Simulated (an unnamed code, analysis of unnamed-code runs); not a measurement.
# V_F-V_F (F2 centre) (+2) in a 64-atom cell of LiF (Fm-3m), part 2 of 2

One charge state (+2) of a complex in LiF (Fm-3m), run in a cell of 64 host atoms with 2 F taken out.

unnamed code; plane-wave PAW DFT, r2SCAN; relaxation and single points of a defect supercell at fixed charge in a uniform background.

So far: Starting point; Relaxing the atoms, r2SCAN.

### Step 3. Single point

Level of this step: plane-wave PAW DFT, r2SCAN; single point of a charged defect supercell on the structure relaxed with r2SCAN (unnamed code).

This run also reports how far each state near the gap is spread.

Input file qp2.point/input.yaml:

```yaml
crystal:
  checkpoint: "../qp2.relax_smeared.run"
  host: checkpoint
total_charge: 2
basis:
  ecutwfc: 500
  xc_grid: 2
hamiltonian:
  xc: r2scan
kpoints:
  mp_grid: { grid: [1, 1, 1] }
scf:
  occupations: { method: fermi_dirac, width: 0.01 }
  max_iter: 100
output:
  forces: true
  eigenvalues: true
  charged_corrections:
    epsilon: 2.09
    static_epsilon: 9.0
    defect_position: [0.25, 0.375, 0.375]
  eigenstates: { localisation: true }
  populations: true
  band_densities: [{ bands: [v1, v1] }, { bands: [c1, c1] }]
  write_density: true
  write_potential: true
  volumetric_format: npy
  elf: true
checkpoint:
  read: "../qp2.relax_smeared.run"
  write: "../qp2.point.run"
  compress: false
  write_wavefunctions: false
  write_every: 100000
```

The run is started by

```
$ dft run input.yaml --threads 4 --pin off --max-ram 14131MiB --backend cpu --events-out ev --progress --plain --runs-dir out
```

Numbers of over 12 decimals in the logs are rounded to 6 here.

The program printed:

```text
[...]
crystal.checkpoint: the structure is that of <dir>, a `relax` run, at its step 5: its result, under r2scan at a charge of 2 e; 62 atoms read, 0 with a starting moment; crystal.structure_sha256 for this input is
[...]
Crystal: 62 atoms, lattice volume = 508.030 Å³
Basis set: ecut = 500 eV, 12965 PW (Γ), exchange–correlation on 120×120×120 points (8 copies of the dense FFT grid, shifted against one another)
Bands: 214, of which v1, the nominal top of the filled ones, is band 152 counted from 1 (151 counted from 0)
Symmetry: 1 space group operations
[...]
k-points: 1
[...]
SCF iter   1: F=—  HF=-30972.062075 eV  |F-HF|=—  |Δ(HF+E_count)|=         —  Δρ=3.72e-7  dr2=7.36e-10  dr2_τ=5.59e-11  ethr=1.00e-12  ⟨swp⟩=4.0  Hψ=512  notcnv=0
[...]
SCF iter   2: F=-30972.062075 eV  HF=-30972.062075 eV  |F-HF|=3.49e-10  |Δ(HF+E_count)|=  4.44e-10  Δρ=2.27e-7  dr2=3.33e-10  dr2_τ=1.50e-11  ethr=1.00e-12  ⟨swp⟩=4.0  Hψ=674  notcnv=0
SCF 1 converged in 2 iterations: F = -30972.062075 eV  dr2 = 3.33e-10
[...]
SCF converged after 2 iterations
Free energy (F): -30972.062075 eV
[...]
Internal energy: -30972.062075 eV  (E = F + TS)
E sigma→0 (E₀):  -30972.062075 eV
Fermi energy:    4.093278 eV
[...]
--- Forces (eV/Å), atoms counted from 1 ---
  atom   1  Li     0.00051636     0.00132835     0.00186355
  atom   2  Li     0.00747316     0.00310703     0.00249578
  [... 8 atoms left out ...]
  atom  11  Li     0.00053568     0.00409300    -0.00367490
  [... 1 atom left out ...]
  atom  13  F      0.00478940    -0.00463857     0.00436920
  [... 4 atoms left out ...]
  atom  18  Li    -0.00175970    -0.00392523     0.00417725
  [... 1 atom left out ...]
  atom  20  F     -0.00102624     0.00678246    -0.00669140
  [... 3 atoms left out ...]
  atom  24  Li     0.00704234    -0.00396613    -0.00434085
  [... 7 atoms left out ...]
  atom  32  Li    -0.00650977     0.00460702     0.00351200
  [... 11 atoms left out ...]
  atom  44  F      0.00057883    -0.00517668     0.00495981
  [... 6 atoms left out ...]
  atom  51  F     -0.00357276     0.00265634    -0.00323482
  [... 3 atoms left out ...]
  atom  55  Li    -0.00634365    -0.00383495    -0.00384121
  [... 7 atoms left out ...]
  max |Σ_I F_I| component: 3.97e-3 eV/Å
--- Charged-cell corrections in eV (Makov–Payne, q = +2.000 e, ε = 2.090 of the electrons, 9.000 with the ions) ---
[...]
E_corr1          = +4.899788  (monopole, q²α_M/2εL)
  F Makov-Payne    = n/a  (the rows are of the electrons' constant alone; dft place-levels tells what screens the charge)
[...]
--- Band table (eV) ---
[...]
--- Löwdin populations: 62 sites ---
  site symbol       q [e]
     0     Li      2.2019
     1     Li      2.1927
  [... 8 atoms left out ...]
    10     Li      2.1805
  [... 1 atom left out ...]
    12      F      7.7313
  [... 4 atoms left out ...]
    17     Li      2.1805
  [... 1 atom left out ...]
    19      F      7.7312
  [... 3 atoms left out ...]
    23     Li      2.1927
  [... 7 atoms left out ...]
    31     Li      2.1927
  [... 11 atoms left out ...]
    43      F      7.7312
  [... 6 atoms left out ...]
    50      F      7.7313
  [... 3 atoms left out ...]
    54     Li      2.1927
  [... 7 atoms left out ...]
  spilling = 0.005294 (of n_electrons = 304.000000)
--- Band densities, each state counted as filled ---
  window                                       electrons  max residual (eV)  cut levels
  bands: [v1, v1]                               2.000000             1.2e-9           0
  bands: [c1, c1]                               2.000000             2.7e-5           0
```

Run time: 4.8 s. Hardware: 4 threads of Arm Neoverse V1, shared host; peak memory 0.78 GiB.

From eigenstates.tsv, first k-point; energies on the run's zero. The participation number counts the atoms that a state is spread over, of 62; bands count from 0.

```csv
spin,band,energy (eV),occupation,participation,largest share on,share
both,146,0.218,2.00,19.0,F12,0.10
both,147,0.235,2.00,17.0,F43,0.09
both,148,0.236,2.00,17.1,F52,0.09
both,149,0.320,2.00,25.3,F62,0.06
both,150,0.338,2.00,28.9,F37,0.05
both,151,0.340,2.00,29.2,F37,0.06
both,152,7.840,0.00,14.6,Li11,0.15
both,153,9.072,0.00,17.0,Li3,0.08
both,154,11.198,0.00,57.2,Li11,0.03
both,155,12.358,0.00,36.4,Li11,0.05
both,156,12.360,0.00,44.5,F44,0.04
```

Under r2SCAN at the zone centre alone, the highest filled state is spread over 29 of 62 atoms, and the lowest empty one, 7.50 eV above it, is spread over 15 of 62 atoms.

Löwdin populations of the atoms near the centre, and their excess over far atoms of the same element, which can also hold differences between inequivalent host sites (the log counts sites from 0):

```
atom  distance from the centre (Å)  electrons  excess
Li18                          1.71      2.181  -0.020
Li11                          1.72      2.181  -0.020
 F44                          2.27      7.731  -0.005
 F20                          2.27      7.731  -0.005
 F51                          2.27      7.731  -0.005
 F13                          2.28      7.731  -0.005
Li55                          2.58      2.193  -0.008
Li32                          2.59      2.193  -0.008
```

Smooth density of the highest filled band in the bc plane at fractional x = 0.250, through the centre, with atoms of Li and F within 0.45 Å of it.

Ten steps, logarithmic in the rise over the least value, from '_' (-0.09 × 1e-2 Å⁻³) to '@' (8.51 × 1e-2 Å⁻³), each cell a mean:
```
@@@@++::........::--==@@##==::........::----
****==::............--++++--..............--
----::..::--::......::::::..::----::......::
......--++**--............::==****--........
....::==##@@++==::........::++%%@@==--::....
__..::--**%%@@##--::..__..::==##@@@@**--....
......::::++%%**--::........::--%%%%**--....
::........--==--::............::==++==::..::
==::........::::::..............::::::..--==
##--..................................::++##
%%++--..........................__....::++@@
@@%%==::..............................::--==
****--::......................::::........--
----::::..................::::----::......::
::::......................::--**##==........
__........................::==%%@@++--::....
__..........................--++%%@@**::....
..............................::####++::....
::..............::::::........::--==--..::::
++::............::--==--........::::..::==++
%%--::........::--**%%++::::..........--**@@
@@%%==::..____::--**@@%%##--::..__....--**@@
```
Columns run along b (8.0 Å), rows up along c (8.0 Å). Atoms in or near the plane, at fractional coordinates: Li at (0.98, 0.25), Li at (0.25, 0.98), F at (0.00, 0.00), Li at (0.99, 0.76), Li at (0.22, 0.53), F at (0.00, 0.49), F at (0.25, 0.75), Li at (0.53, 0.22), Li at (0.76, 0.99), F at (0.49, 0.00), F at (0.75, 0.25), Li at (0.50, 0.77), Li at (0.77, 0.50), F at (0.75, 0.75).

Smooth density of the lowest empty band in the bc plane at fractional x = 0.250, through the centre, with atoms of Li and F within 0.45 Å of it.

Ten steps, logarithmic in the rise over the least value, from '_' (0.000 Å⁻³) to '@' (0.096 Å⁻³), each cell a mean:
```
..::____::==--____::--++==::..__..__....::--
__________::::________::::....____....::::::
..____..________________________....::::::..
____....::::________::::__________::::::....
..__..::==++--::____--==::____--::--::....__
..____..::++##==..::::----::..**##::__..__..
__________==++::--++****++==::--**--________
________......--++########**==::..______....
..____..--::--**##%%%%%%%%##**==::______..::
::....--**++==##%%@@@@@@%%%%##++--::____::==
++==..::++++**%%@@@@@@@@@@%%##**--==::__::++
##++..--==**%%@@@@@@@@@@@@%%##**::--::____--
==::--**##%%@@@@@@@@@@@@%%%%##++::________::
..--++##%%@@@@@@@@@@@@@@%%##++--..__________
::++##%%%%@@@@@@@@@@@@%%##**--::==::________
::**##%%@@@@@@@@@@@@%%**==--..++##--____::--
--**##%%@@@@@@@@@@%%**++++::..==++++::__::==
--++##%%%%@@@@%%%%##==++**--..__::==::____::
::==**##%%%%%%%%##**--::--..____..::..______
..::==**########++--......________....______
**==::==++**++++--::++==..________________::
##**..::----::::..==##++::..____....__..__..
```
Columns run along b (8.0 Å), rows up along c (8.0 Å). Atoms in or near the plane, at fractional coordinates: Li at (0.98, 0.25), Li at (0.25, 0.98), F at (0.00, 0.00), Li at (0.99, 0.76), Li at (0.22, 0.53), F at (0.00, 0.49), F at (0.25, 0.75), Li at (0.53, 0.22), Li at (0.76, 0.99), F at (0.49, 0.00), F at (0.75, 0.25), Li at (0.50, 0.77), Li at (0.77, 0.50), F at (0.75, 0.75).

Electrostatic potential energy in the bc plane at fractional x = 0.250, through the centre, with atoms of Li and F within 0.45 Å of it. With pseudopotentials it is smooth inside the atoms' cores, unlike the true potential.

Ten even steps from '_' (-38 eV) to '@' (7 eV), each cell a mean:
```
__--@@%%==..--##@@**..__==@@@@**::--**@@%%..
**%%@@@@##==**%%@@@@##**%%@@@@%%**##%%@@@@%%
@@@@@@@@@@%%@@@@@@@@%%%%@@@@@@@@@@@@@@@@@@@@
**%%@@@@%%****@@@@%%++==**@@@@%%**##@@@@%%**
::++@@@@==____**@@##--..==%%@@--__..##@@##--
..++@@@@--____++@@%%==::++%%%%..____**@@**::
++##@@@@**::--%%@@@@####%%@@@@++..--%%@@%%**
@@@@@@@@@@%%%%@@@@@@@@@@@@@@@@@@%%@@@@@@@@@@
@@@@@@%%##**%%@@@@@@@@@@@@@@@@@@%%%%@@@@@@@@
::**@@##--::++%%@@@@@@@@@@@@@@%%++==**@@%%==
__::%%**::..++%%@@@@@@@@@@@@@@**::..==%%**__
__--%%%%**++##@@@@@@@@@@@@@@@@##==--++@@##..
++%%@@@@%%%%@@@@@@@@@@@@@@@@@@@@%%##%%@@@@**
@@@@@@@@@@@@@@@@@@@@@@@@@@@@@@@@@@@@@@@@@@@@
##@@@@@@@@@@@@@@@@@@@@%%%%@@@@%%++**@@@@%%##
==##@@@@@@@@@@@@@@@@##++++%%%%--____**@@**--
::**@@@@@@@@@@@@@@%%++..::**%%::____**%%==..
++%%@@@@@@@@@@@@@@%%++::--##@@**--==%%@@##==
%%@@@@@@@@@@@@@@@@@@%%**##%%@@@@@@@@@@@@@@%%
%%@@@@@@@@@@@@@@@@@@%%%%@@@@@@@@%%@@@@@@@@@@
..++@@@@%%**##@@@@%%--::**@@@@##++++%%@@%%--
__..%%%%++::==##@@++____--@@@@++..::**@@**__
```
Columns run along b (8.0 Å; values clipped at the 3rd and 97th percentile), rows up along c (8.0 Å). Atoms in or near the plane, at fractional coordinates: Li at (0.98, 0.25), Li at (0.25, 0.98), F at (0.00, 0.00), Li at (0.99, 0.76), Li at (0.22, 0.53), F at (0.00, 0.49), F at (0.25, 0.75), Li at (0.53, 0.22), Li at (0.76, 0.99), F at (0.49, 0.00), F at (0.75, 0.25), Li at (0.50, 0.77), Li at (0.77, 0.50), F at (0.75, 0.75).

From the caveats of place-levels on the r2SCAN run of this state at the zone centre alone, each cut to its opening words:

- charge +2: it parts from the run that its charge is read beside by 2 carriers, of which the mean alone is read, by its potential at epsilon 2.09, taken for that of held [...]
- charge +2: its only k-point is the zone centre, where a defect's energies can be off by tenths of an eV or more

### Step 4. What came out

```
charge                                                                 : +2
total moment                                                           : none, the run has no spin polarisation
energy gained in the first finished relaxation of this state as set up : 3.27 eV, from the randomly displaced start
largest displacement from the ideal sites                              : 0.31 Å
atoms nearest to the centre                                            : Li 1.71, Li 1.72, F 2.27, F 2.27, F 2.27, F 2.28 Å
correction by place-levels, image charge and alignment (r2SCAN)        : 0.44 eV
highest filled state at the first k-point                              : spread over 29 of 62 atoms
lowest empty state at the first k-point                                : 7.50 eV above it, spread over 15 of 62 atoms
```

**Reading.** At charge +2 the cell relaxes by 3.27 eV from its start (a figure that depends in part on that start) in its first finished relaxation; after the last one (r2SCAN) atoms stand up to 0.31 Å from the ideal sites; at the first k-point the highest filled state is spread over 29 of 62 atoms and the lowest empty one lies 7.50 eV above it. place-levels (r2SCAN) holds charge +2 at 0 μB, and puts (+2/+1) at 5.72 eV above the valence top, with a gap of 10.33 eV. The energy fell by 3.269 eV from the randomly displaced start; against the sites as typed, Li18 ends farthest off, by 0.31 Å, once the mean shift is taken out. Against a neutral run at the same places, place-levels reads the difference in charge as narrow (1.38 Å where it is widest against the cell, wide from 1.38 Å); the carrier so read can be that of either run. What this leaves open: sampling at the zone centre alone can move energies of charged and open-shell states by tenths of an eV or more in cells of this size; the images are only 8.0 Å apart; r2SCAN makes the gap too small and tends to spread out bound carriers.

[Logs are printed without paths, hosts, clocks, repeated set-up lines and the standing remarks that a program may print on its own settings, such as how far it seeks lower states.]

[Hosts, paths, dates, database ids (printed as entryN), source tags and the programs' standing remarks are cut or masked in the printed files.]

[A defect's name tells the site on which it was built; relaxed atoms can leave that site.]

[For some hosts the program warned that the k-mesh of the response run may be too coarse for force constants and the static dielectric constant; such warnings are not shown here.]
